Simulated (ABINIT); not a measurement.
MgO (Fm-3m), treated twice.

The structure is cubic, space group Fm-3m (No. 225). Conventional cell: a = 4.194 Å, b = 4.194 Å, c = 4.194 Å, α = 90.00°, β = 90.00°, γ = 90.00°. Nearest to Mg lie 6 O at 2.10 Å. Nearest to O lie 6 Mg at 2.10 Å. Farther neighbours and most contacts between anions are not listed.

```cif
data_structure
_symmetry_space_group_name_H-M 'P 1'
_symmetry_Int_Tables_number 1
_cell_length_a 2.9656
_cell_length_b 2.9656
_cell_length_c 2.9656
_cell_angle_alpha 60.000
_cell_angle_beta 60.000
_cell_angle_gamma 60.000
_cell_volume 18.44
loop_
_atom_site_label
_atom_site_type_symbol
_atom_site_fract_x
_atom_site_fract_y
_atom_site_fract_z
_atom_site_occupancy
Mg1 Mg 0.00000 0.00000 0.00000 1
O2 O 0.50000 0.50000 0.50000 1
```

The cell and positions are those that the Materials Project relaxed with its own functionals (PBE, PBE+U or r2SCAN), kept fixed.

The first (ABINIT, G0W0 on PBEsol, norm-conserving files, 6×6×6 mesh, 77 bands, screening to 264 eV, Godby-Needs plasmon pole) moved the gap on the mesh from 4.79 eV to 7.29 eV.

Q: What gap does the second give (ABINIT, QSGW on PBEsol, norm-conserving files, 6×6×6 mesh, 77 bands, screening to 264 eV, Godby-Needs plasmon pole, carried to self-consistency)?

8.60 eV, that is +1.31 eV from the first. Updating levels and orbitals weakens the screening, and without vertex terms the gap overshoots.

In the updated screening the q = 0 part is built from Kohn-Sham bands under a rigid shift, the other q from the quasiparticle levels.

Measured cost of this study's runs, whether or not they are used above (ABINIT, PBEsol, MgO, 2 atoms, cutoff 38 Ha), all on 4 MPI ranks of Arm Neoverse V2, shared host:

| run | k-mesh | bands | screening cutoff | frequencies | runs | wall time |
| --- | --- | --- | --- | --- | --- | --- |
| SCF | 8×8×8 | – | – | – | 1 | 4 s |
| states at fixed density | 6×6×6 | 85 | – | – | 1 | 9.8 s |
| screening | 6×6×6 | 77 | 9.7 Ha | plasmon pole | 1 | 46 s |
| G0W0 self-energy | 6×6×6 | 77 | 9.7 Ha | plasmon pole | 1 | 11 s |
| QSGW self-energy, one cycle | 6×6×6 | 77 | 9.7 Ha | plasmon pole | 8 | 7.7 to 7.8 min each |
| screening, one cycle | 6×6×6 | 77 | 9.7 Ha | plasmon pole | 14 | 3 to 45 s each |

Each time is that of one step. Some steps read the files of earlier runs, which need not all be listed here.

[Paths, hosts, dates, memory and timing lines, banners, echoed tables and standing remarks are left out of the program output.]

[Logs are printed without paths, hosts, clocks, repeated set-up lines and the standing remarks that a program may print on its own settings, such as how far it seeks lower states.]

[Runs of the session that timed out or met a known fault of the program may be left out.]

[Hosts, paths, dates, database ids (printed as entryN), source tags and the programs' standing remarks are cut or masked in the printed files.]

[G0W0 gaps are taken among the corrected bands and points alone; a level outside them can change the order at an edge.]

[Where the unnamed code stands beside ABINIT at settings called matched, ABINIT's density can come from a denser mesh and the files from another edition; pairs whose starting gaps differed by over 0.03 eV were left out, so agreement reads better than it is.]
